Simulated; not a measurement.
# NaCaVO4 (Cmcm): the host for defect calculations

Before any defect goes in: NaCaVO4 (Cmcm) at rest, and how it screens a charge.

Calculated with an electronic-structure code; plane-wave PAW DFT, PBEsol; relaxation of the host's cell and atoms; PAW set soft_1, in the first sound run; inputs show where later runs differ.

## (1) The starting structure

The structure is orthorhombic, space group Cmcm (No. 63). The conventional cell has a = 5.978 Å, b = 9.419 Å, c = 7.205 Å, α = 90.00°, β = 90.00°, γ = 90.00°. Nearest to Na lie 4 O at 2.32 to 2.49 Å. Nearest to Ca lie 6 O at 2.34 to 2.40 Å. V has 4 O at 1.72 to 1.78 Å nearest. O has 1 V at 1.72 Å and 1 Na at 2.32 Å and 1 Ca at 2.34 Å nearest. Nearest to O lie 1 V at 1.78 Å and 2 Ca at 2.40 Å and 1 Na at 2.49 Å. Farther neighbours and most contacts between anions are not listed.

## (2) Host cell relaxation

Lattice and positions are set free, within the symmetry that the program keeps.

The input, cell/input.yaml:

```yaml
crystal:
  lattice:
    - [2.988765, -4.709309, 0.0]
    - [2.988765, 4.709309, 0.0]
    - [0.0, 0.0, 7.204869]
  atoms:
    - { symbol: Na, position: [0.178613, 0.821387, 0.75] }
    - { symbol: Na, position: [0.821387, 0.178613, 0.25] }
    - { symbol: Ca, position: [0.5, 0.5, 0.5] }
    - { symbol: Ca, position: [0.5, 0.5, 0.0] }
    - { symbol: V, position: [0.851996, 0.148004, 0.75] }
    - { symbol: V, position: [0.148004, 0.851996, 0.25] }
    - { symbol: O, position: [0.254843, 0.745157, 0.05659] }
    - { symbol: O, position: [0.745157, 0.254843, 0.55659] }
    - { symbol: O, position: [0.745157, 0.254843, 0.94341] }
    - { symbol: O, position: [0.254843, 0.745157, 0.44341] }
    - { symbol: O, position: [0.203092, 0.277672, 0.75] }
    - { symbol: O, position: [0.796908, 0.722328, 0.25] }
    - { symbol: O, position: [0.722328, 0.796908, 0.75] }
    - { symbol: O, position: [0.277672, 0.203092, 0.25] }
basis:
  ecutwfc: 420
  xc_grid: 2
hamiltonian:
  xc: pbesol
  pseudopotentials: { kind: paw, paw: { folder: soft_1 }, xc_functional: pbe }
kpoints:
  mp_grid: { grid: [6, 6, 4] }
scf:
  occupations: { method: fixed }
  max_iter: 100
relax:
  f_tol: 0.005
  max_steps: 60
  cell: {}
output:
  forces: true
  stress: true
checkpoint:
  write: "../cell.run"
  compress: false
  write_wavefunctions: false
  write_every: 100000
```

The run is started by

```sh
$ dft run input.yaml --threads 4 --pin off --max-ram 15073MiB --backend cpu --events-out ev --progress --plain --runs-dir out
```

Numbers of over 12 decimals in the logs are rounded to 6 here.

The program printed:

```text
[... repeated set-up lines and file paths are left out, and long positions are rounded to six places ...]
Engine: dft, aarch64-unknown-linux-gnu
Pseudopotentials: kind: paw
Pseudopotential: Na, paw, valence charge 9, recommended cutoff 420 eV (normal), soft_1/Na.paw
Pseudopotential: Ca, paw, valence charge 10, recommended cutoff 420 eV (normal), soft_1/Ca.paw
Pseudopotential: V, paw, valence charge 13, recommended cutoff 420 eV (normal), soft_1/V.paw
Pseudopotential: O, paw, valence charge 6, recommended cutoff 420 eV (normal), soft_1/O.paw
Functional definition: PBEsol
  exchange = pbesol_x
  correlation = pbesol_c
Crystal: 14 atoms, lattice volume = 202.817 Å³
Basis set: ecut = 420 eV, 3943 PW (Γ), exchange–correlation on 80×80×100 points (8 copies of the dense FFT grid, shifted against one another)
Bands: 70, of which v1, the nominal top of the filled ones, is band 56 counted from 1 (55 counted from 0)
Symmetry: 8 space group operations
Space group: Cmcm (ITA 63), of the structure as read, at distance tolerance 5.9e-5 Å
k-points: 39 of 144
Non-local potential: Na, projectors of the file, l = 0: 3, l = 1: 2, l = 2: 1
Non-local potential: Ca, projectors of the file, l = 0: 3, l = 1: 2, l = 2: 2
Non-local potential: V, projectors of the file, l = 0: 3, l = 1: 2, l = 2: 3, l = 3: 1
Non-local potential: O, projectors of the file, l = 0: 2, l = 1: 2, l = 2: 1
PAW form: soft (Blöchl's): semilocal exchange-correlation on the pseudo side does not see the compensation charge
PAW frozen core: Na, regenerated for the run's functional, and the local potential with it (the file was generated under x = pbe(κ = 0.804, μ = 0.219515), c = pbe(β = 0.066725))
PAW frozen core: Ca, regenerated for the run's functional, and the local potential with it (the file was generated under x = pbe(κ = 0.804, μ = 0.219515), c = pbe(β = 0.066725))
PAW frozen core: V, regenerated for the run's functional, and the local potential with it (the file was generated under x = pbe(κ = 0.804, μ = 0.219515), c = pbe(β = 0.066725))
PAW frozen core: O, regenerated for the run's functional, and the local potential with it (the file was generated under x = pbe(κ = 0.804, μ = 0.219515), c = pbe(β = 0.066725))
PAW one-centre angular grid: Na, 110 points (default); XC on 64 Gauss nodes
PAW one-centre angular grid: Ca, 110 points (default); XC on 64 Gauss nodes
PAW one-centre angular grid: V, 590 points (default); XC on 64 Gauss nodes
PAW one-centre angular grid: O, 110 points (default); XC on 64 Gauss nodes
Initial density: superposition of atomic densities (chi_scale 0.1, normalization cell, long waves kept (reshape's long-wave potential 0.01 eV rms))
Initial wavefunctions: pseudopotential atomic-orbital guess
Functional: x = pbesol(κ = 0.804, μ = 0.123457), c = pbesol(β = 0.046)
SCF iter   1: F=—  HF=-16816.404589 eV  |F-HF|=—  |Δ(HF+E_count)|=         —  Δρ=7.19e-2  dr2=9.97e0  ethr=3.10e-3  ⟨swp⟩=5.5  Hψ=8572  notcnv=0  defer=395
preconditioner: auto → Resta (q_TF=auto, 2.471 Å⁻¹)  ε∞=4.3  [insulator: Δε(μ)=2.749 eV  Ē_g=12.477 eV  n_scr=52 (ndim 8)  ℏωp=22.7 eV  f_vac=0.000  ε∞_Penn≈4.3]
SCF iter   2: F=—  HF=-16813.850347 eV  |F-HF|=—  |Δ(HF+E_count)|=    2.55e0  Δρ=3.75e-2  dr2=3.68e0  ethr=3.10e-3  ⟨swp⟩=3.1  Hψ=5431  notcnv=0  defer=415
SCF iter   3: F=—  HF=-16813.732110 eV  |F-HF|=—  |Δ(HF+E_count)|=   1.18e-1  Δρ=4.57e-2  dr2=4.94e0  ethr=3.10e-3  ⟨swp⟩=3.6  Hψ=4359  notcnv=0  defer=291
automatic band count: iteration 3 solves 67 bands in place of 70: the levels show a gap, and the empty bands left out lie too high to hold charge; the band table lists the bands solved (type scf.n_extra_bands for more)
SCF iter   4: F=—  HF=-16813.175527 eV  |F-HF|=—  |Δ(HF+E_count)|=   5.57e-1  Δρ=1.25e-2  dr2=4.03e-1  ethr=3.10e-3  ⟨swp⟩=2.0  Hψ=3984  notcnv=0  defer=273
SCF iter   5: F=—  HF=-16813.158380 eV  |F-HF|=—  |Δ(HF+E_count)|=   1.71e-2  Δρ=4.88e-3  dr2=4.77e-2  ethr=3.60e-4  ⟨swp⟩=2.4  Hψ=3455  notcnv=0  defer=295
SCF iter   6: F=—  HF=-16813.167073 eV  |F-HF|=—  |Δ(HF+E_count)|=   8.69e-3  Δρ=2.44e-3  dr2=1.17e-2  ethr=4.26e-5  ⟨swp⟩=2.3  Hψ=3486  notcnv=0  defer=351
SCF iter   7: F=—  HF=-16813.170006 eV  |F-HF|=—  |Δ(HF+E_count)|=   2.93e-3  Δρ=7.73e-4  dr2=1.07e-3  ethr=1.04e-5  ⟨swp⟩=2.1  Hψ=3475  notcnv=0  defer=351
SCF iter   8: F=—  HF=-16813.171638 eV  |F-HF|=—  |Δ(HF+E_count)|=   1.63e-3  Δρ=1.77e-4  dr2=6.37e-5  ethr=9.59e-7  ⟨swp⟩=2.0  Hψ=4448  notcnv=0  defer=349
SCF iter   9: F=—  HF=-16813.171619 eV  |F-HF|=—  |Δ(HF+E_count)|=   1.87e-5  Δρ=4.08e-5  dr2=5.94e-6  ethr=5.69e-8  ⟨swp⟩=2.0  Hψ=3840  notcnv=0  defer=272
SCF iter  10: F=—  HF=-16813.171624 eV  |F-HF|=—  |Δ(HF+E_count)|=   5.19e-6  Δρ=1.69e-5  dr2=4.98e-7  ethr=5.30e-9  ⟨swp⟩=2.0  Hψ=4051  notcnv=0  defer=272
SCF iter  11: F=—  HF=-16813.171624 eV  |F-HF|=—  |Δ(HF+E_count)|=   9.30e-8  Δρ=8.12e-6  dr2=1.03e-7  ethr=8.93e-11  ⟨swp⟩=4.5  Hψ=9279  notcnv=0
SCF iter  12: F=-16813.171624 eV  HF=-16813.171624 eV  |F-HF|=1.74e-9  |Δ(HF+E_count)|=   3.81e-9  Δρ=2.19e-6  dr2=8.33e-9  ethr=8.93e-11  ⟨swp⟩=4.0  Hψ=8026  notcnv=0
SCF 1 converged in 12 iterations: F = -16813.171624 eV  dr2 = 8.33e-9
  greatest PAW one-centre occupation: 1.000 electrons in one spin orbital (limit 2), on the V atom at site 5 (counted from 0), in its partial waves of l = 0
relax step   1: F+E_penalty+E_count = -16813.17162413 eV  Δ(F+E_penalty+E_count) = +0.000e0 eV  max|allowed force component| = 9.010e-1 eV/Å  Δτ_max = 0.0000 Å  P = -6.283 GPa  Ω = 202.817 Å³  (12 SCF iters, dr2 threshold 1.00e-7 eV, accepted)
[... the SCF cycles and remarks between the steps are left out from here to the last step ...]
relax step   2: F+E_penalty+E_count = -16813.38650046 eV  Δ(F+E_penalty+E_count) = -2.149e-1 eV  max|allowed force component| = 4.039e-1 eV/Å  Δτ_max = 0.0203 Å  P = -1.436 GPa  Ω = 193.234 Å³  energy of the carried Pulay correction = +2.018e-2 eV  (8 SCF iters, dr2 threshold 1.40e-6 eV, accepted)
relax step   3: F+E_penalty+E_count = -16813.41390563 eV  Δ(F+E_penalty+E_count) = -2.741e-2 eV  max|allowed force component| = 8.840e-2 eV/Å  Δτ_max = 0.0192 Å  P = +0.205 GPa  Ω = 192.828 Å³  energy of the carried Pulay correction = +2.106e-2 eV  (7 SCF iters, dr2 threshold 1.40e-6 eV, accepted)
relax step   4: F+E_penalty+E_count = -16813.41512677 eV  Δ(F+E_penalty+E_count) = -1.221e-3 eV  max|allowed force component| = 1.078e-2 eV/Å  Δτ_max = 0.0037 Å  P = -0.006 GPa  Ω = 192.782 Å³  energy of the carried Pulay correction = +2.116e-2 eV  (6 SCF iters, dr2 threshold 4.88e-7 eV, accepted)
relax step   5: F+E_penalty+E_count = -16813.41521318 eV  Δ(F+E_penalty+E_count) = -8.641e-5 eV  max|allowed force component| = 6.020e-3 eV/Å  Δτ_max = 0.0010 Å  P = -0.006 GPa  Ω = 192.759 Å³  energy of the carried Pulay correction = +2.121e-2 eV  (6 SCF iters, dr2 threshold 7.27e-9 eV, accepted)
relax step   6: F+E_penalty+E_count = -16813.41528938 eV  Δ(F+E_penalty+E_count) = -7.620e-5 eV  max|allowed force component| = 5.627e-4 eV/Å  Δτ_max = 0.0010 Å  P = +0.000 GPa  Ω = 192.729 Å³  energy of the carried Pulay correction = +2.127e-2 eV  (6 SCF iters, dr2 threshold 2.26e-9 eV, accepted)
relax step   7: F+E_penalty+E_count = -16813.39916776 eV  Δ(F+E_penalty+E_count) = +1.612e-2 eV  max|allowed force component| = 1.005e-3 eV/Å  Δτ_max = 0.0000 Å  P = -0.150 GPa  Ω = 192.729 Å³  stress off target by 1.61e-1 GPa  SCF on the basis re-selected at this cell (its energy is not comparable with the rows above)  (7 SCF iters)
relax step   8: F+E_penalty+E_count = -16813.40023599 eV  Δ(F+E_penalty+E_count) = -1.068e-3 eV  max|allowed force component| = 1.892e-3 eV/Å  Δτ_max = 0.0020 Å  P = +0.013 GPa  Ω = 192.317 Å³  energy of the carried Pulay correction = +8.889e-4 eV  (6 SCF iters, dr2 threshold 6.45e-8 eV, accepted)
iter 1 solved again at ethr=6.17e-8 eV; its pass at ethr=3.10e-3 eV (dr2=6.91e-5 eV) is discarded
SCF iter   1: F=—  HF=-16813.399365 eV  |F-HF|=—  |Δ(HF+E_count)|=         —  Δρ=1.30e-5  dr2=8.63e-8  ethr=6.17e-8  ⟨swp⟩=4.0  Hψ=14654  notcnv=0  defer=468
SCF iter   2: F=—  HF=-16813.399427 eV  |F-HF|=—  |Δ(HF+E_count)|=   6.16e-5  Δρ=6.65e-6  dr2=3.64e-8  ethr=7.70e-11  ⟨swp⟩=2.9  Hψ=4701  notcnv=0  defer=404
SCF iter   3: F=—  HF=-16813.399427 eV  |F-HF|=—  |Δ(HF+E_count)|=   3.35e-8  Δρ=3.74e-6  dr2=2.53e-8  ethr=3.25e-11  ⟨swp⟩=2.0  Hψ=3438  notcnv=0  defer=404
SCF iter   4: F=—  HF=-16813.399427 eV  |F-HF|=—  |Δ(HF+E_count)|=   2.51e-9  Δρ=1.84e-6  dr2=7.97e-9  ethr=2.26e-11  ⟨swp⟩=2.0  Hψ=3387  notcnv=0  defer=404
SCF iter   5: F=—  HF=-16813.399427 eV  |F-HF|=—  |Δ(HF+E_count)|=  5.24e-10  Δρ=1.29e-6  dr2=3.50e-9  ethr=7.11e-12  ⟨swp⟩=2.0  Hψ=3111  notcnv=0  defer=404
SCF iter   6: F=—  HF=-16813.399427 eV  |F-HF|=—  |Δ(HF+E_count)|=  1.46e-11  Δρ=4.54e-7  dr2=4.27e-10  ethr=3.12e-12  ⟨swp⟩=2.0  Hψ=2780  notcnv=0  defer=404
SCF iter   7: F=-16813.399427 eV  HF=-16813.399427 eV  |F-HF|=1.09e-11  |Δ(HF+E_count)|=  2.47e-10  Δρ=8.64e-8  dr2=1.77e-11  ethr=1.00e-12  ⟨swp⟩=3.0  Hψ=8406  notcnv=0
SCF 9 converged in 7 iterations: F = -16813.399427 eV  dr2 = 1.77e-11
relax step   9: F+E_penalty+E_count = -16813.39942704 eV  Δ(F+E_penalty+E_count) = +8.090e-4 eV  max|allowed force component| = 1.907e-3 eV/Å  Δτ_max = 0.0000 Å  P = +0.008 GPa  Ω = 192.317 Å³  stress off target by 1.26e-2 GPa  SCF on the basis re-selected at this cell (its energy is not comparable with the rows above)  (7 SCF iters)
basis re-selected at this cell: Δ(F+E_penalty+E_count) = +8.090e-4 eV, ΔP = -0.005 GPa vs the last step (what re-selecting the basis moved, of the pressure what is left beyond the Pulay correction that the steps carried, after the strain that the cell walked [...]
SCF converged after 7 iterations
Free energy (F): -16813.399427 eV
Harris-Foulkes:  -16813.399427 eV  (|F-HF|=1.09e-11)
Internal energy: -16813.399427 eV  (E = F + TS)
E sigma→0 (E₀):  -16813.399427 eV
Fermi energy:    4.576789 eV
--- Per-component energies (eV) ---
  E_band       = -1331.092718
  E_kinetic    = 2668.898015
  E_local      = -10369.077550  (includes V_loc(G=0)·N_el)
  E_nonlocal   = 1321.390236
  E_hartree    = 3789.027874
  E_xc         = -1121.658995
  E_vxc        = -1427.935742  (∫ρ·V_xc dr)
  E_paw        = -5702.650366  (= ΣΔE_a)
  E_vpaw       = -1102.431902  (= ΣTr[D̂ρ^β])
  E_aug_tail   = 0.008432  (compensation charges beyond the density's cutoff)
  E_ewald      = -7400.265712
  E_core_change = 0.928639  (= ΣΔE_core)
  E_smearing   = -0.000000  (= −TS)
  E_closure    = 0.000000  (closes the sum)
  Σ components = -16813.399427   (vs F -16813.399427, Δ=0.00e0)
--- Forces (eV/Å), atoms counted from 1 ---
  atom   1  Na    -0.00000000     0.00065579    -0.00000000
  atom   2  Na     0.00000000    -0.00065579     0.00000000
  atom   3  Ca     0.00000000     0.00000000     0.00000000
  atom   4  Ca     0.00000000     0.00000000     0.00000000
  atom   5  V     -0.00000000    -0.00104442    -0.00000000
  atom   6  V      0.00000000     0.00104442     0.00000000
  atom   7  O     -0.00000000     0.00074823    -0.00113812
  atom   8  O      0.00000000    -0.00074823    -0.00113812
  atom   9  O      0.00000000    -0.00074823     0.00113812
  atom  10  O     -0.00000000     0.00074823     0.00113812
  atom  11  O     -0.00190693     0.00105241    -0.00000000
  atom  12  O      0.00190693    -0.00105241     0.00000000
  atom  13  O      0.00190693     0.00105241    -0.00000000
  atom  14  O     -0.00190693    -0.00105241     0.00000000
  max |Σ_I F_I| component: 3.47e-18 eV/Å
--- Stress (GPa, compression-positive) ---
        0.002324       0.000000      -0.000000
        0.000000       0.010298       0.000000
       -0.000000       0.000000       0.012608
  P = ⅓ Tr σ = 0.0084 GPa (0.084 kbar)
--- Relaxed structure (7 steps of the walk, 7 accepted, 2 SCFs on fresh bases) ---
  F+E_penalty+E_count = -16813.39942704 eV   max|allowed force component| = 1.907e-3 eV/Å   (the final SCF, on the basis selected at the relaxed cell)
  cell:  # Å, volume = 192.3174 Å³
    - [2.924773, -4.626476, 0]
    - [2.924773, 4.626476, 0]
    - [0, 0, 7.106342]
  atoms:
    - { symbol: Na, position: [0.179594, 0.820406, 0.750000] }
    - { symbol: Na, position: [0.820406, 0.179594, 0.25] }
    - { symbol: Ca, position: [0.5, 0.5, 0.5] }
    - { symbol: Ca, position: [0.5, 0.5, 0] }
    - { symbol: V, position: [0.852057, 0.147943, 0.750000] }
    - { symbol: V, position: [0.147943, 0.852057, 0.25] }
    - { symbol: O, position: [0.254383, 0.745617, 0.057570] }
    - { symbol: O, position: [0.745617, 0.254383, 0.557570] }
    - { symbol: O, position: [0.745617, 0.254383, 0.942430] }
    - { symbol: O, position: [0.254383, 0.745617, 0.442430] }
    - { symbol: O, position: [0.203627, 0.278577, 0.750000] }
    - { symbol: O, position: [0.796373, 0.721423, 0.25] }
    - { symbol: O, position: [0.721423, 0.796373, 0.750000] }
    - { symbol: O, position: [0.278577, 0.203627, 0.25] }
```

Elapsed: 68 s, on 4 threads of Arm Neoverse V1, shared host; peak memory 0.88 GiB.

The steps of the relaxation:

```csv
step,energy less that of the first step (eV),largest force component (eV/Å),pressure (GPa),volume (Å³)
1,0.0000,0.9010,-6.28,202.82
2,-0.2149,0.4039,-1.44,193.23
3,-0.2423,0.0884,0.20,192.83
4,-0.2435,0.0108,-0.01,192.78
5,-0.2436,0.0060,-0.01,192.76
6,-0.2437,0.0006,0.00,192.73
7,-0.2275,0.0010,-0.15,192.73
8,-0.2286,0.0019,0.01,192.32
9*,-0.2278,0.0019,0.01,192.32
```

Relaxation steps marked * repeat the geometry before them on a plane-wave basis chosen anew for their cell, so energy and pressure can jump there. The log counts 2 steps on a newly chosen plane-wave basis, not all of them marked here; energy and pressure can jump at such steps.

Forces are held to the 8 operations that the run works with; a distortion that breaks them can't arise in this run.

```
conventional cell, symmetrised  before  after  change
                         a (Å)   5.978  5.850  -2.1 %
                         b (Å)   9.419  9.253  -1.8 %
                         c (Å)   7.205  7.106  -1.4 %
              volume (Å³/atom)   14.49  13.74  -5.2 %
```

This step gave:

```
pressure : 0.008410 GPa
```

The relaxation ends with a largest force component of 0.0019 eV/Å and a pressure of 0.01 GPa.

(Continued in part 2 of 3.)

[Logs are printed without paths, hosts, clocks, repeated set-up lines and the standing remarks that a program may print on its own settings, such as how far it seeks lower states.]

[Hosts, paths, dates, database ids (printed as entryN), source tags and the programs' standing remarks are cut or masked in the printed files.]

[Runs of the host that timed out are not shown.]

[For some hosts the program warned that the k-mesh of the response run may be too coarse for force constants and the static dielectric constant; such warnings are not always shown.]
